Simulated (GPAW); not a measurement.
Two runs on Bi2S2O (P4/nmm).

```xyz
10
Lattice="3.9541 0.0000 0.0000 0.0000 3.9541 0.0000 0.0000 0.0000 14.0506" Properties=species:S:1:pos:R:3 pbc="T T T"
Bi    0.0000    1.9771   12.1748
Bi    1.9771    0.0000    1.8758
Bi    1.9771    0.0000    8.2771
Bi    0.0000    1.9771    5.7735
S     1.9771    0.0000   12.5656
S     0.0000    1.9771    1.4850
S     0.0000    1.9771    9.6596
S     1.9771    0.0000    4.3910
O     0.0000    0.0000    7.0253
O     1.9771    1.9771    7.0253
```

The cell and positions are those that the Materials Project relaxed with its own functionals (PBE, PBE+U or r2SCAN), kept fixed. Spin-orbit coupling is left out unless a run names it.

The first (GPAW, one-shot HSE06 on LDA, PAW, 4×4×1 mesh, static) moved the gap on the mesh from 0.88 eV to 1.36 eV.

**Question.** What gap does the second give (GPAW, G0W0 on LDA, PAW, 4×4×1 mesh, 655 bands, screening to 120 eV, Godby-Needs plasmon pole)?

1.14 eV, that is −0.22 eV from the first. The hybrid holds a fixed share of exchange, while G0W0 computes the screening of this system.

These stock PAW sets were not made for GW.

In the G0W0 run levels were corrected at 2 k points alone, so a gap called «on the mesh» is the least over those, and an edge elsewhere would be missed.

Wall times in the study that this comes from, which may hold more runs than are used here (GPAW, Bi2S2O, 10 atoms, cutoff 600 eV), on shared hosts:

| run | level | k-mesh | bands | screening cutoff | frequencies | hardware | wall time |
| --- | --- | --- | --- | --- | --- | --- | --- |
| SCF | LDA | 6×6×2 | – | – | – | 8 MPI ranks of Arm Neoverse V1 | 38 s |
| states at fixed density | LDA | 4×4×1 | 1420 | – | – | 6 MPI ranks of Arm Neoverse V1 | 7.9 min |
| G0W0 | LDA | 4×4×1 | 655 | 120 eV | plasmon pole | 8 MPI ranks of Arm Neoverse V1 | 9.1 min |
| hybrid levels | HSE06 on LDA | 4×4×1 | – | – | – | 8 MPI ranks of Arm Neoverse V1 | 6.5 s |

Each time is that of one step. Some steps read the files of earlier runs, which need not all be listed here.

[Paths, hosts, dates, memory and timing lines, banners, echoed tables and standing remarks are left out of the program output.]

[Logs are printed without paths, hosts, clocks, repeated set-up lines and the standing remarks that a program may print on its own settings, such as how far it seeks lower states.]

[Runs of the session that timed out or met a known fault of the program may be left out.]

[Hosts, paths, dates, database ids (printed as entryN), source tags and the programs' standing remarks are cut or masked in the printed files.]
